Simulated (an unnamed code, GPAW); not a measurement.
# Accuracy in the optics of SnO2 (model structure)

Aim: to see which settings the spectrum of SnO2 (model structure) depends on. The structure is a model built here, which may or may not match a known phase. The cell is first relaxed with the unnamed code.

Main program and level: GPAW 26.7.0; DFT, PBE, plane-wave PAW (GPAW data sets), scalar-relativistic, RPA, optical limit.

### Step 1. The starting structure

The cell holds 3 atoms: 1 Sn and 2 O. Cell: a = 2.936 Å, b = 2.936 Å, c = 28.469 Å, α = 90.0°, β = 90.0°, γ = 120.0°. All S replaced by O in a single layer of SnS2. Vacuum lies along c. The height across the vacuum is the one that the program set for its solve, not the one typed.

### Step 2. Relaxation

Spectra hang on bond lengths, so the cell is first brought to its minimum.

This step: DFT, PBE, plane-wave PAW, default files, scalar-relativistic, relaxation (unnamed code).

Input file input.yaml:

```yaml
crystal:
  lattice:
    - [2.9364644975, 0.0, 0.0]
    - [-1.4682322488, 2.5430528522, 0.0]
    - [0.0, 0.0, 18.92206428]
  atoms:
    - { symbol: Sn, position: [0.0, 0.0, 0.5] }
    - { symbol: O, position: [0.6666666667, 0.3333333333, 0.56168202] }
    - { symbol: O, position: [0.3333333333, 0.6666666667, 0.43831798] }
  periodic: [true, true, false]
kpoints:
  mp_grid: { grid: [9, 9, 1] }
scf:
  occupations: { method: fermi_dirac, width: 0.05 }
hamiltonian:
  xc: pbe
output:
  forces: true
  stress: true
relax:
  f_tol: 0.02
  max_steps: 50
  cell: {}
```

Launch:

```bash
dft run input.yaml --threads 1 --pin off --max-ram 4096MiB --backend cpu --events-out ev --progress --plain --runs-dir out
```

Numbers of over 12 decimals in the logs are rounded to 6 here.

Log:

```text
[...]
F+E_penalty+E_count = -7158.52131500 eV   max|allowed force component| = 3.688e-5 eV/Å   (the final SCF, on the basis selected at the relaxed cell)
  cell:  # Å, volume = 256.7454 Å³
    - [3.227029, 3.172391021942457e-11, 0]
    - [-1.613515, 2.794689, 0]
    - [0, 0, 28.468605]
  atoms:
    - { symbol: Sn, position: [0, 0, 0.332332] }
    - { symbol: O, position: [0.666667, 0.333333, 0.367876] }
    - { symbol: O, position: [0.333333, 0.666667, 0.296788] }
[key lines of the parts left out:]
SCF converged after 6 iterations
Free energy (F): -7158.521315 eV
Fermi energy:    -6.936251 eV
P = ½ c Tr σ = 0.0270 N/m
```

It took 23 s on 1 thread of Arm Neoverse V2, shared host; peak memory 0.43 GiB.

With the open boundary the program solves in a cell lengthened to 28.5 Å along the normal; volumes below are of that cell.

The steps of the relaxation:

```csv
step,energy less that of the first step (eV),largest force component (eV/Å),volume (Å³)
1,0.0000,0.2821,212.59
2,-0.6675,0.0275,233.88
3,-0.8140,0.0645,249.31
4,-0.8161,0.0262,252.04
5,-0.8160,0.0050,252.28
6*,-0.9038,0.0147,252.28
7,-0.9078,0.0003,255.96
8,-0.9073,0.0002,256.75
9*,-0.9112,0.0000,256.75
```

Relaxation steps marked * repeat the geometry before them on a plane-wave basis chosen anew for their cell, so energy and pressure can jump there.

The run keeps the 12 symmetry operations that it works with, so distortions that break them were not tested.

```csv
cell as run,before,after,change
a (Å),2.936,3.227,+9.9 %
b (Å),2.936,3.227,+9.9 %
```

The atoms that moved most (Å, along periodic axes as changes of fractional coordinates times the final cell, across vacuum about the mean position):

```csv
atom,dx,dy,dz,length
O3,0.000,0.000,0.155,0.155
O2,0.000,0.000,-0.155,0.155
```

The relaxed structure:

```xyz
3
Lattice="3.2270 0.0000 0.0000 -1.6135 2.7947 0.0000 0.0000 0.0000 28.4686" Properties=species:S:1:pos:R:3
Sn    0.0000    0.0000    9.4610
O     1.6135    0.9316   10.4729
O     0.0000    1.8631    8.4491
```

The relaxation ends with a largest force component of 3.7e-5 eV/Å.

### Step 3. Ground state

The self-consistent density comes first; it also tells whether there is a gap, which decides the occupations and the need for a Drude term.

This step: DFT, PBE, plane-wave PAW (GPAW data sets), scalar-relativistic, ground state (GPAW 26.7.0).

The cell differs from the one that the last finished run ended in (c 28.469 → 18.922 Å).

Input file gs.py:

```python
from ase import Atoms
from ase.dft.bandgap import bandgap
from gpaw import GPAW, PW, FermiDirac

atoms = Atoms(['Sn', 'O', 'O'],
              cell=[[3.227029244289, 0.000000000029, 0.000000000000],
                    [-1.613514622170, 2.794689304295, 0.000000000000],
                    [0.000000000000, 0.000000000000, 18.922064280000]],
              scaled_positions=[[0.000000000000, 1.000000000000, 0.500000000000],
                                [0.666666666667, 0.333333333333, 0.553476945600],
                                [0.333333333333, 0.666666666667, 0.446523054400]],
              pbc=[True, True, False])
atoms.calc = GPAW(mode=PW(450), xc='PBE', kpts={'size': (8, 8, 1), 'gamma': True},
                  occupations=FermiDirac(0.05), maxiter=150, txt='gs.txt')
print('energy (eV)', atoms.get_potential_energy())
print('Fermi level (eV)', atoms.calc.get_fermi_level())
print('valence electrons', atoms.calc.get_number_of_electrons())
print('gap (eV)', bandgap(atoms.calc, output=None)[0])
print('direct gap (eV)', bandgap(atoms.calc, direct=True, output=None)[0])
atoms.calc.write('gs.gpw')
```

Launch:

```bash
OMP_NUM_THREADS=1 python gs.py
```

Log:

```text
__  _  _
 | _ |_)|_||  |
 |__||  | ||/\| - 26.7.0

Versions:
  Python: 3.12.14
  ASE:    3.29.0
  Numpy:  2.5.5
  Scipy:  1.18.1
  Libxc:  7.0.0

Input parameters:
  mode=PW(ecut=450.000000),
  kpts=MonkhorstPack(size=(8, 8, 1), gamma=True),
  maxiter=150,
  occupations=Occupations(name='fermi-dirac', width=0.05, fixmagmom=False),
  xc=XC(name='PBE')

Diagonalizing LCAO Hamiltonian
Converting LCAO to pw mode

[...]
|         15 |         2.535 |     0.000 |
|         16 |         3.302 |     0.000 |

Gap: 2.595 eV
Transition (v -> c):
  (s=0, k=7, n=12, [0.50, 0.25, 0.00]) -> (s=0, k=0, n=13, [0.00, 0.00, 0.00])
Direct/indirect transitions are different
Direct gap: 3.169 eV
Transition at: (s=0, k=0, n=12, [0.00, 0.00, 0.00])
vacuum-level: 2.924  # V

--- standard output ---
energy (eV) -17.149570
Fermi level (eV) -4.288661
valence electrons 26.0
gap (eV) 2.594979
direct gap (eV) 3.168714
[key lines of the parts left out:]
Converged in 9 steps
Free energy:     -17.149570
dipole moment: (-5.295405, -9.171911, 0.000015)  # |e|*Ang
```

This step gave:

- energy: -17.15 eV
- Fermi energy: -4.289 eV
- gap on the k-mesh: 2.595 eV
- direct gap on the mesh: 3.169 eV
- electrons: 26

There is a gap, 2.59 eV on this mesh (points off the mesh can give less), so no carriers' term is needed.

### Step 4. Bands for the response

The response needs many more empty bands than the density does.

This step: DFT, PBE, plane-wave PAW (GPAW data sets), scalar-relativistic, bands at fixed density (GPAW 26.7.0).

Input file nscf.py:

```python
from ase.dft.bandgap import bandgap
from gpaw import GPAW, FermiDirac

calc = GPAW('gs.gpw').fixed_density(kpts={'size': (24, 24, 1), 'gamma': True}, nbands=52, convergence={'bands': 46},
                                    occupations=FermiDirac(0.001), txt='nscf.txt')
print('gap (eV)', bandgap(calc, output=None)[0])
print('direct gap (eV)', bandgap(calc, direct=True, output=None)[0])
print('top band over the Fermi level (eV)', min(calc.get_eigenvalues(kpt=k)[45] for k in range(len(calc.get_ibz_k_points()))) - calc.get_fermi_level())
calc.write('full.gpw', mode='all')
```

Launch:

```bash
OMP_NUM_THREADS=1 python nscf.py
```

Log:

```text
Diagonalizing LCAO Hamiltonian
Converting LCAO to pw mode
convergence criteria:
- Maximum integral of absolute [eigenst]ate change: 4e-08 eV^2 / valence electron
maximum number of iterations: 150

SCF iterations
|iter     |      energy | eigst |  dens |
|iter:   1||             | +3.46 |       |
|iter:   2||             | +2.07 |       |
|iter:   3||             | +1.11 |       |
[...]
|iter:  19||             | -7.10 |       |
|iter:  20||             | -7.29 |       |
|iter:  21||             | -7.63c|       |
SCF steps: 21
  __  _  _
 | _ |_)|_||  |
 |__||  | ||/\| - 26.7.0

Versions:
  Python: 3.12.14
  ASE:    3.29.0
  Numpy:  2.5.5
  Scipy:  1.18.1
  Libxc:  7.0.0

Input parameters:
  mode=PW(ecut=450.000000),
  convergence={'bands': 46},
  gpts=array([16, 16, 96]),
  kpts=MonkhorstPack(size=(24, 24, 1), gamma=True),
  maxiter=150,
  nbands=52,
  occupations=Occupations(name='fermi-dirac', width=0.001, fixmagmom=False),
  parallel={},
  xc=XC(name='PBE')

--- standard output ---
gap (eV) 2.594979
direct gap (eV) 3.159066
top band over the Fermi level (eV) 22.056443
```

Read-outs, printed or worked out from the files:

* direct gap on the mesh: 3.159 eV

### Step 5. Dielectric function, RPA

Transitions between filled and empty bands, summed over the zone, give the optical response, so mesh, band count and broadening shape it.

The induced potential is part of this response.

This step: DFT, PBE, plane-wave PAW (GPAW data sets), scalar-relativistic, RPA, optical limit (GPAW 26.7.0).

Input file df.py:

```python
from gpaw.response.df import DielectricFunction

df = DielectricFunction('full.gpw', frequencies={'type': 'nonlinear', 'domega0': 0.03, 'omega2': 8},
                        ecut=30,
                        eta=0.2,
                        nbands=46,
                        truncation='2D',
                        txt='df.txt')
for direction in ['x', 'z']:
    df.get_polarizability(xc='RPA', direction=direction, filename=f'df_{direction}.csv')
```

Launch:

```bash
OMP_NUM_THREADS=1 python df.py
```

Log:

```text
Using integrator: PointIntegrator
NonLinearFrequencyDescriptor(from 0.000 to 47.973 eV, 460 points)
Nonperiodic BCs:  [False False  True]
Using integrator: PointIntegrator
NonLinearFrequencyDescriptor(from 0.000 to 47.973 eV, 460 points)
Nonperiodic BCs:  [False False  True]

Calculating chi0 body with:
    Ground state adapter containing:
    Number of spins: 1
    Number of kpoints: 576
    Number of irreducible kpoints: 61
    Number of completely occupied states: 13
    Number of partially occupied states: 13

    Linear response parametrization:
    q_c: [0.0, 0.0, 0.0]
[...]
Calculating chi0 optical extensions with:
    Ground state adapter containing:
    Number of spins: 1
    Number of kpoints: 576
    Number of irreducible kpoints: 61
    Number of completely occupied states: 13
    Number of partially occupied states: 13

    Linear response parametrization:
    Number of frequency points: 460
    Planewave cutoff: 30.0
    Number of bands: 46
    Number of planewaves: 83
    Broadening (eta): 0.2
Integrating chi0 head and wings.

Symmetries of q_c:
    Direct symmetries (Uq -> q): 12
    Indirect symmetries (TUq -> q): 0
In total 12 allowed symmetries.

61 groups of equivalent kpoints. 89.409722% reduction.

Integral kind: spectral function wings
```

Numbers from this step:

```
static polarisability along x : 1.245 Å
strongest absorbance peak     : 7.841 eV
peak absorbance               : 12.74 %
```

Values under the direct gap are tails of Lorentzian lines. Table of absorbance of the free sheet, E ∥ x by photon energy; read off at these points:

```csv
photon energy (eV),"absorbance of the free sheet, E ∥ x (%)"
0.0,0
1.0,0.00780
2.0,0.0416
3.0,0.215
4.0,2.49
5.0,2.94
6.0,3.12
7.0,5.98
7.8,12.7
8.0,12.2
9.0,7.38
10.0,5.57
11.0,4.39
12.0,6.47
13.0,7.97
13.3,8.28
14.0,5.92
14.9,7.43
15.0,7.31
16.0,4.75
17.0,3.60
18.0,4.42
18.5,4.72
19.0,4.35
```

The most distinct maxima of the absorbance of the free sheet, E ∥ x lie at 7.85 and 13.25 eV, the highest at 7.85 eV. 

### Step 6. Local-field cutoff, 130 eV

The size of the dielectric matrix is changed.

Input file df.py:

```python
from gpaw.response.df import DielectricFunction

df = DielectricFunction('full.gpw', frequencies={'type': 'nonlinear', 'domega0': 0.03, 'omega2': 8},
                        ecut=130,
                        eta=0.2,
                        nbands=46,
                        truncation='2D',
                        txt='df.txt')
for direction in ['z']:
    df.get_polarizability(xc='RPA', direction=direction, filename=f'df_{direction}.csv')
```

Launch:

```bash
OMP_NUM_THREADS=1 python df.py
```

Log:

```text
Using integrator: PointIntegrator
NonLinearFrequencyDescriptor(from 0.000 to 47.973 eV, 460 points)
Nonperiodic BCs:  [False False  True]
Using integrator: PointIntegrator
NonLinearFrequencyDescriptor(from 0.000 to 47.973 eV, 460 points)
Nonperiodic BCs:  [False False  True]

Calculating chi0 body with:
    Ground state adapter containing:
    Number of spins: 1
    Number of kpoints: 576
    Number of irreducible kpoints: 61
    Number of completely occupied states: 13
    Number of partially occupied states: 13

    Linear response parametrization:
    q_c: [0.0, 0.0, 0.0]
[...]
Calculating chi0 optical extensions with:
    Ground state adapter containing:
    Number of spins: 1
    Number of kpoints: 576
    Number of irreducible kpoints: 61
    Number of completely occupied states: 13
    Number of partially occupied states: 13

    Linear response parametrization:
    Number of frequency points: 460
    Planewave cutoff: 130.0
    Number of bands: 46
    Number of planewaves: 533
    Broadening (eta): 0.2
Integrating chi0 head and wings.

Symmetries of q_c:
    Direct symmetries (Uq -> q): 12
    Indirect symmetries (TUq -> q): 0
In total 12 allowed symmetries.

61 groups of equivalent kpoints. 89.409722% reduction.

Integral kind: spectral function wings
```

The runs together. The Im polarisability per area by photon energy; read off at these points:

```csv
photon energy (eV),base run (Å),"local-field cutoff, 130 eV (Å)"
0.0,0,0
0.5,2.3e-4,2.2e-4
1.0,4.8e-4,4.6e-4
1.5,7.8e-4,7.5e-4
2.0,0.00122,0.00117
2.5,0.00209,0.00198
3.0,0.00579,0.00534
3.5,0.0151,0.0140
4.0,0.0185,0.0171
4.5,0.0219,0.0202
5.0,0.0241,0.0224
5.5,0.0284,0.0278
6.0,0.0144,0.0159
6.5,0.0101,0.00970
7.0,0.0135,0.0124
7.5,0.0340,0.0294
8.0,0.0491,0.0479
8.5,0.0656,0.0654
9.0,0.0825,0.0886
9.5,0.0709,0.0813
10.0,0.0715,0.0758
10.5,0.0744,0.0790
11.0,0.0657,0.0687
11.5,0.0709,0.0737
12.0,0.0802,0.0840
12.5,0.0901,0.0956
13.0,0.0908,0.0972
13.5,0.0803,0.0866
14.0,0.0808,0.0849
14.5,0.0851,0.0899
15.0,0.0848,0.0885
15.5,0.111,0.112
16.0,0.130,0.127
16.5,0.158,0.152
17.0,0.205,0.202
17.5,0.183,0.186
18.0,0.233,0.227
18.5,0.261,0.246
19.0,0.295,0.269
19.5,0.293,0.268
```

The Im polarisability per area (base run) has a distinct peak at 17.0 eV. 

### Step 7. Fewer bands

The geometry of step 5 again, with the band count changed.

How many empty bands does the window need?

Input file df.py:

```python
from gpaw.response.df import DielectricFunction

df = DielectricFunction('full.gpw', frequencies={'type': 'nonlinear', 'domega0': 0.03, 'omega2': 8},
                        ecut=30,
                        eta=0.2,
                        nbands=24,
                        truncation='2D',
                        txt='df.txt')
for direction in ['x']:
    df.get_polarizability(xc='RPA', direction=direction, filename=f'df_{direction}.csv')
```

Launch:

```bash
OMP_NUM_THREADS=1 python df.py
```

Log:

```text
Using integrator: PointIntegrator
NonLinearFrequencyDescriptor(from 0.000 to 35.271 eV, 417 points)
Nonperiodic BCs:  [False False  True]
Using integrator: PointIntegrator
NonLinearFrequencyDescriptor(from 0.000 to 35.271 eV, 417 points)
Nonperiodic BCs:  [False False  True]

Calculating chi0 body with:
    Ground state adapter containing:
    Number of spins: 1
    Number of kpoints: 576
    Number of irreducible kpoints: 61
    Number of completely occupied states: 13
    Number of partially occupied states: 13

    Linear response parametrization:
    q_c: [0.0, 0.0, 0.0]
[...]
Calculating chi0 optical extensions with:
    Ground state adapter containing:
    Number of spins: 1
    Number of kpoints: 576
    Number of irreducible kpoints: 61
    Number of completely occupied states: 13
    Number of partially occupied states: 13

    Linear response parametrization:
    Number of frequency points: 417
    Planewave cutoff: 30.0
    Number of bands: 24
    Number of planewaves: 83
    Broadening (eta): 0.2
Integrating chi0 head and wings.

Symmetries of q_c:
    Direct symmetries (Uq -> q): 12
    Indirect symmetries (TUq -> q): 0
In total 12 allowed symmetries.

61 groups of equivalent kpoints. 89.409722% reduction.

Integral kind: spectral function wings
```

Read-outs, printed or worked out from the files:

- static polarisability along x: 1.184 Å

The runs together. The absorbance of the free sheet by photon energy; read off at these points:

```csv
photon energy (eV),base run (%),fewer bands (%)
0.00,0,0
0.50,0.00184,0.00183
1.00,0.00780,0.00779
1.50,0.0196,0.0196
2.00,0.0416,0.0416
2.50,0.0868,0.0868
3.00,0.215,0.214
3.50,0.866,0.865
4.00,2.49,2.49
4.50,2.84,2.84
5.00,2.94,2.94
5.50,3.21,3.21
6.00,3.12,-
6.50,4.73,-
7.00,5.98,-
7.50,9.37,-
7.85,12.7,-
8.00,12.2,-
8.50,9.66,-
9.00,7.38,-
9.50,7.48,-
10.00,5.57,-
10.50,4.08,-
11.00,4.39,-
11.50,4.57,-
12.00,6.47,-
12.50,7.78,-
13.00,7.97,-
13.25,8.31,-
13.50,7.64,-
14.00,5.92,-
14.50,7.11,-
14.87,7.45,-
15.00,7.31,-
15.50,5.74,-
16.00,4.75,-
16.50,3.91,-
17.00,3.60,-
17.50,3.74,-
18.00,4.42,-
18.50,4.72,-
19.00,4.35,-
19.50,3.68,-
```

The static polarisability goes from 1.24 to 1.18 Å.

[end of part 1 of 2]

[Machine, clock and banner lines and Python warnings are left out of the logs.]

[Logs are printed without paths, hosts, clocks, repeated set-up lines and the standing remarks that a program may print on its own settings, such as how far it seeks lower states.]

[Hosts, paths, dates, database ids (printed as entryN), source tags and the programs' standing remarks are cut or masked in the printed files.]
